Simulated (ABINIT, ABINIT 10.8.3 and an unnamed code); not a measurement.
**CaC2 (C2/m): one GW calculation in two programs**

Wanted: a cross-check of GW on CaC2 (C2/m) between programs and kinds of potentials.

Calculated with ABINIT 10.8.3 and the unnamed code; LDA and many-body steps on it, plane waves.

Report form: the programs' logs are mostly left out.

### 1. The starting structure

It takes space group C2/m (No. 12, monoclinic). Conventional cell: a = 7.158 Å, b = 3.831 Å, c = 7.416 Å, α = 90.00°, β = 106.97°, γ = 90.00°. Nearest to Ca lie 9 C at 2.57 to 2.92 Å. Nearest to C lie 1 C at 1.25 Å and 4 Ca at 2.61 to 2.77 Å. C has 1 C at 1.25 Å and 5 Ca at 2.57 to 2.92 Å nearest. Farther neighbours are not listed.

Coordinates:

```cif
data_structure
_symmetry_space_group_name_H-M 'P 1'
_symmetry_Int_Tables_number 1
_cell_length_a 4.0592
_cell_length_b 4.0592
_cell_length_c 7.4158
_cell_angle_alpha 104.911
_cell_angle_beta 104.911
_cell_angle_gamma 56.308
_cell_volume 97.24
loop_
_atom_site_label
_atom_site_type_symbol
_atom_site_fract_x
_atom_site_fract_y
_atom_site_fract_z
_atom_site_occupancy
Ca1 Ca 0.79741 0.79741 0.75351 1
Ca2 Ca 0.20259 0.20259 0.24649 1
C3 C 0.07922 0.07922 0.56431 1
C4 C 0.92078 0.92078 0.43569 1
C5 C 0.45186 0.45186 0.05825 1
C6 C 0.54814 0.54814 0.94175 1
```

The cell and positions are those that the Materials Project relaxed with its own functionals (PBE, PBE+U or r2SCAN), kept fixed.

### 2. Empty states on the mesh, 4×4×2 mesh, 338 bands

This step: ABINIT 10.8.3; DFT, LDA, plane waves, norm-conserving pseudopotentials.

The sums over transitions need many empty states on a uniform mesh; this step solves for them.

Input file run.abi:

```
acell 3*1.0 Angstrom
rprim 
  3.578898933300 -1.915293625000 -0.000000000000
  3.578898933300 1.915293625000 0.000000000000
  -2.164249283300 0.000000000000 7.092929654600
ntypat 2
znucl 20 6
natom 6
typat 1 1 2 2 2 2
xred 
  0.797409330000 0.797409330000 0.753510350000
  0.202590670000 0.202590670000 0.246489650000
  0.079222430000 0.079222430000 0.564307530000
  0.920777570000 0.920777570000 0.435692470000
  0.451857890000 0.451857890000 0.058250210000
  0.548142110000 0.548142110000 0.941749790000
pp_dirpath "pseudos"
pseudos "Ca.upf, C.upf"
ecut 37
ngkpt 4 4 2
nshiftk 1
shiftk 0 0 0
kptopt 1
chksymbreak 0
iscf -2
irdden 1
istwfk *1
nband 338
nbdbuf 30
tolwfr 1e-09
nstep 60
prtvol 0
indata_prefix "in"
outdata_prefix "out"
tmpdata_prefix "tmp"
```

Run with:

```bash
> OMP_NUM_THREADS=1 mpirun -n 4 abinit run.abi > log
```

Numbers from this step:

* gap: 2.180 eV
* k of the valence top: 0.5, 0.5, 0.5
* k of the conduction bottom: 0.5, 0, 0.5
* least direct gap: 2.620 eV
* k points computed: 14
* lowest point of the top converged band, above the valence top: 109.7843 eV

On this mesh the gap is 2.180 eV.

The density comes from a self-consistent run that is not shown.

### 3. Screening, 4×4×2 mesh, 136 bands, screening to 141.5 eV

The RPA dielectric matrix is built and inverted for each q.

This step: RPA screening on LDA, plane waves, norm-conserving pseudopotentials.

run.abi, as its differences from that of step 2:

```diff
@@ -24,10 +24,11 @@
 chksymbreak 0
-iscf -2
-irdden 1
 istwfk *1
-nband 338
-nbdbuf 30
-tolwfr 1e-09
-nstep 60
-prtvol 0
+occopt 1
+irdwfk 1
+optdriver 3
+nband 136
+ecuteps 5.2
+inclvkb 2
+awtr 1
+symchi 1
 indata_prefix "in"
```

This step gave:

```
ε∞ with local fields, on this mesh, along the program's q direction : 3.887
the same without local fields                                       : 4.789
plasma frequency                                                    : 22.59 eV
plane waves in the screening matrix                                 : 361
```

Local fields lower ε∞ by 19 %. On a Γ-centred mesh this coarse the value itself is usually too large, while a short band sum pulls it down.

### 4. ABINIT, norm-conserving, Godby-Needs plasmon pole

The self-energy is evaluated for the states that the input lists, and the levels follow from it, in one-shot runs by the linearised quasiparticle equation.

This step: G0W0 on LDA, plane waves, norm-conserving pseudopotentials.

run.abi, as its differences from that of step 3:

```diff
@@ -27,8 +27,19 @@
 irdwfk 1
-optdriver 3
+optdriver 4
 nband 136
+gwcalctyp 0
+ecutsigx 37
+symsigma 1
+nkptgw 3
+kptgw 
+  0.5000000000 0.5000000000 0.5000000000
+  0.5000000000 0.0000000000 0.5000000000
+  0.0000000000 0.0000000000 0.0000000000
+bdgw 
+  17 20
+  17 20
+  17 20
 ecuteps 5.2
-inclvkb 2
-awtr 1
-symchi 1
+irdscr 1
+ppmodel 1
 indata_prefix "in"
```

This step gave:

```
G0W0 gap on the points computed              : 4.171 eV
starting gap on the mesh                     : 2.180 eV
k of the valence top                         : 0.5, 0.5, 0.5
k of the conduction bottom                   : 0.5, 0, 0.5
Z at the valence top                         : 0.775
Z at the conduction bottom                   : 0.82
least direct G0W0 gap on the computed points : 4.669 eV
```

The gap on the mesh goes from 2.18 eV to 4.17 eV, a correction of +1.99 eV.

### 5. Screening, 4×4×2 mesh, 136 bands, screening to 141.5 eV

This step: RPA screening on LDA, plane waves, norm-conserving pseudopotentials.

run.abi, as its differences from that of step 4:

```diff
@@ -27,19 +27,14 @@
 irdwfk 1
-optdriver 4
+optdriver 3
 nband 136
-gwcalctyp 0
-ecutsigx 37
-symsigma 1
-nkptgw 3
-kptgw 
-  0.5000000000 0.5000000000 0.5000000000
-  0.5000000000 0.0000000000 0.5000000000
-  0.0000000000 0.0000000000 0.0000000000
-bdgw 
-  17 20
-  17 20
-  17 20
 ecuteps 5.2
-irdscr 1
-ppmodel 1
+inclvkb 2
+awtr 1
+symchi 1
+gwcalctyp 2
+nfreqre 16
+freqremax 40 eV
+nfreqim 8
+spmeth 1
+nomegasf 120
 indata_prefix "in"
```

This step gave:

- ε∞ with local fields, on this mesh, along the program's q direction: 3.904
- the same without local fields: 4.814
- plasma frequency: 22.59 eV
- plane waves in the screening matrix: 361

### 6. ABINIT, norm-conserving, contour deformation

This step: G0W0 on LDA, plane waves, norm-conserving pseudopotentials.

run.abi, as its differences from that of step 5:

```diff
@@ -27,14 +27,18 @@
 irdwfk 1
-optdriver 3
+optdriver 4
 nband 136
+gwcalctyp 2
+ecutsigx 37
+symsigma 1
+nkptgw 3
+kptgw 
+  0.5000000000 0.5000000000 0.5000000000
+  0.5000000000 0.0000000000 0.5000000000
+  0.0000000000 0.0000000000 0.0000000000
+bdgw 
+  17 20
+  17 20
+  17 20
 ecuteps 5.2
-inclvkb 2
-awtr 1
-symchi 1
-gwcalctyp 2
-nfreqre 16
-freqremax 40 eV
-nfreqim 8
-spmeth 1
-nomegasf 120
+irdscr 1
 indata_prefix "in"
```

This step gave:

* G0W0 gap on the points computed: 4.118 eV
* starting gap on the mesh: 2.180 eV
* k of the valence top: 0.5, 0.5, 0.5
* k of the conduction bottom: 0.5, 0, 0.5
* Z at the valence top: 0.738
* Z at the conduction bottom: 0.798
* least direct G0W0 gap on the computed points: 4.597 eV

Against G0W0 in ABINIT (4×4×2 mesh, 136 bands, screening to 141.5 eV, Godby-Needs plasmon pole), the gap moves by −0.053 eV.

### 7. The unnamed code, norm-conserving, Godby-Needs plasmon pole

This step: unnamed code; G0W0 on LDA, plane waves, norm-conserving pseudopotentials.

Now the one-shot GW correction: screening in the RPA, then the self-energy of the levels asked for.

Input file input.yaml:

```yaml
crystal:
  lattice:
    - [3.5788989333, -1.915293625, 0.0]
    - [3.5788989333, 1.915293625, 0.0]
    - [-2.1642492833, 0.0, 7.0929296546]
  atoms:
    - { symbol: Ca, position: [0.79740933, 0.79740933, 0.75351035] }
    - { symbol: Ca, position: [0.20259067, 0.20259067, 0.24648965] }
    - { symbol: C, position: [0.07922243, 0.07922243, 0.56430753] }
    - { symbol: C, position: [0.92077757, 0.92077757, 0.43569247] }
    - { symbol: C, position: [0.45185789, 0.45185789, 0.05825021] }
    - { symbol: C, position: [0.54814211, 0.54814211, 0.94174979] }
kpoints:
  mp_grid: { grid: [4, 4, 2] }
hamiltonian:
  xc: lda
  pseudopotentials: { kind: nc, accuracy: standard }
scf:
  occupations: { method: fixed }
gw:
  n_empty_bands: 118
  ecut_chi: 141.5
  qp_bands: [v2, c2]
  qp_kpoints: [[0.5, 0.5, 0.5], [0.5, 0.0, 0.5], [0.0, 0.0, 0.0]]
  screening: { model: godby_needs }
  pair_densities: pseudo
  plasmon_pole_fit_frequency: 22.5938
basis:
  ecutwfc: 1006.82
```

Run with:

```bash
> dft run input.yaml --threads 4 --pin off --max-ram 14745MiB --backend cpu --events-out ev --progress --plain --runs-dir out
```

Run time: 34 s. Hardware: 4 threads; peak memory 0.84 GiB; 2.2 min of CPU time.

This step gave:

```
G0W0 gap on the points computed : 4.181 eV
starting gap on the mesh        : 2.180 eV
Z at the valence top            : 0.7709
Z at the conduction bottom      : 0.8169
k of the valence top            : -0.5, -0.5, -0.5
k of the conduction bottom      : 0, -0.5, -0.5
gap by the linearised equation  : 4.194 eV
```

Against G0W0 in ABINIT (4×4×2 mesh, 136 bands, screening to 141.5 eV, Godby-Needs plasmon pole), the gap moves by +0.010 eV.

### 8. The unnamed code, PAW, contour deformation

This step: G0W0 on LDA, plane waves, PAW.

input.yaml, as its differences from that of step 7:

```diff
@@ -16,3 +16,2 @@
   xc: lda
-  pseudopotentials: { kind: nc, accuracy: standard }
 scf:
@@ -24,6 +23,2 @@
   qp_kpoints: [[0.5, 0.5, 0.5], [0.5, 0.0, 0.5], [0.0, 0.0, 0.0]]
-  screening: { model: godby_needs }
-  pair_densities: pseudo
-  plasmon_pole_fit_frequency: 22.5938
-basis:
-  ecutwfc: 1006.82
+  screening: { model: contour_deformation }
```

Wall time 20 s (4 threads); peak memory 0.41 GiB; 76 s of CPU time.

Numbers from this step:

| Quantity | Value |
| --- | --- |
| G0W0 gap on the points computed | 4.083 eV |
| starting gap on the mesh | 2.184 eV |
| Z at the valence top | 0.7437 |
| Z at the conduction bottom | 0.7995 |
| k of the valence top | -0.5, -0.5, -0.5 |
| k of the conduction bottom | 0, -0.5, -0.5 |
| gap by the linearised equation | 4.112 eV |

Against G0W0 in ABINIT (4×4×2 mesh, 136 bands, screening to 141.5 eV, contour deformation), the gap moves by −0.035 eV.

### 9. The unnamed code, norm-conserving, contour deformation

This step: G0W0 on LDA, plane waves, norm-conserving pseudopotentials.

input.yaml, as its differences from that of step 8:

```diff
@@ -16,2 +16,3 @@
   xc: lda
+  pseudopotentials: { kind: nc, accuracy: standard }
 scf:
@@ -24 +25,4 @@
   screening: { model: contour_deformation }
+  pair_densities: pseudo
+basis:
+  ecutwfc: 1006.82
```

Run time: 34 s. Hardware: 4 threads; peak memory 0.84 GiB; 2.2 min of CPU time.

Numbers from this step:

| Item | Value |
| --- | --- |
| G0W0 gap on the points computed | 4.144 eV |
| starting gap on the mesh | 2.180 eV |
| k of the valence top | -0.5, -0.5, -0.5 |
| k of the conduction bottom | 0, -0.5, -0.5 |
| gap by the linearised equation | 4.173 eV |

Against G0W0 in ABINIT (4×4×2 mesh, 136 bands, screening to 141.5 eV, contour deformation), the gap moves by +0.026 eV.

### 10. Side by side

Times are wall times on the hardware named with each run, good to a factor of about two.

```
                                              run   mesh  bands  screening cutoff (eV)  DFT gap (eV)  gap on the mesh (eV)  direct (eV)  ε∞ used     time
ABINIT, norm-conserving, Godby-Needs plasmon pole  4×4×2    136                  141.5         2.180                 4.171        4.669     3.89        -
     ABINIT, norm-conserving, contour deformation  4×4×2    136                  141.5         2.180                 4.118        4.597     3.90        -
unnamed code, norm-conserving, Godby-Needs plasmon pole  4×4×2    136                  141.5         2.180                 4.181            -     3.84     34 s
                unnamed, PAW, contour deformation  4×4×2    136                  141.5         2.184                 4.083            -     3.85     20 s
    unnamed, norm-conserving, contour deformation  4×4×2    136                  141.5         2.180                 4.144            -     3.84     34 s
```

### 11. Results

```yaml
abinit_norm_conserving_godby_needs_plasmon_pole: 4.171 eV
abinit_norm_conserving_contour_deformation: 4.118 eV
dft_norm_conserving_godby_needs_plasmon_pole: 4.181 eV
dft_paw_contour_deformation: 4.083 eV
dft_norm_conserving_contour_deformation: 4.144 eV
known_limits: not at the basis limit; coarse k mesh
```

unnamed code, norm-conserving, Godby-Needs plasmon pole lies +0.010 eV from ABINIT, norm-conserving, Godby-Needs plasmon pole; the starts differ by −0.0005 eV and the shifts by +0.011 eV. The unnamed code solves the quasiparticle equation for its root while ABINIT linearises it; linearised, the unnamed code gives 4.194 eV, +0.023 eV from ABINIT. The unnamed code, PAW, contour deformation lies −0.035 eV from ABINIT, norm-conserving, contour deformation; the starts differ by +0.004 eV and the shifts by −0.039 eV. The unnamed code solves the quasiparticle equation for its root while ABINIT linearises it; linearised, the unnamed code gives 4.112 eV, −0.006 eV from ABINIT. The unnamed code, norm-conserving, contour deformation lies +0.026 eV from ABINIT, norm-conserving, contour deformation; the starts differ by −0.0005 eV and the shifts by +0.026 eV. The unnamed code solves the quasiparticle equation for its root while ABINIT linearises it; linearised, the unnamed code gives 4.173 eV, +0.055 eV from ABINIT. Rows with PAW differ in potentials and in the treatment of core-valence exchange; only pairs with norm-conserving files and the same frequency model test the programs themselves. The unnamed code builds its density on the GW mesh itself and its time holds the whole chain; ABINIT read a density from a denser mesh. Bands and cutoff are finite, so the gap is not at the basis limit. The miss can reach some tenths of an eV and take either sign; the mesh is an error of its own. In the G0W0 runs levels were corrected at 3 k points alone, so a gap called «on the mesh» is the least over those, and an edge elsewhere would be missed. A denser mesh or path gives a starting gap of 2.11 eV: the GW mesh misses a band edge, so its gaps are not the fundamental one. The 4×4×2 mesh is coarse for this cell (its supercell is 15 Å along the shortest edge). The RPA ε∞ on it, from the LDA start, is 3.51, 3.92 and 4.09; such meshes misread the long-range screening, most where the gap is narrow.

[Paths, hosts, dates, memory and timing lines, banners, echoed tables and standing remarks are left out of the program output.]

[Logs are printed without paths, hosts, clocks, repeated set-up lines and the standing remarks that a program may print on its own settings, such as how far it seeks lower states.]

[Runs of the session that timed out or met a known fault of the program may be left out.]

[Hosts, paths, dates, database ids (printed as entryN), source tags and the programs' standing remarks are cut or masked in the printed files.]

[G0W0 gaps are taken among the corrected bands and points alone; a level outside them can change the order at an edge.]

[Where the unnamed code stands beside ABINIT at settings called matched, ABINIT's density can come from a denser mesh and the files from another edition; pairs whose starting gaps differed by over 0.03 eV were left out, so agreement reads better than it is.]
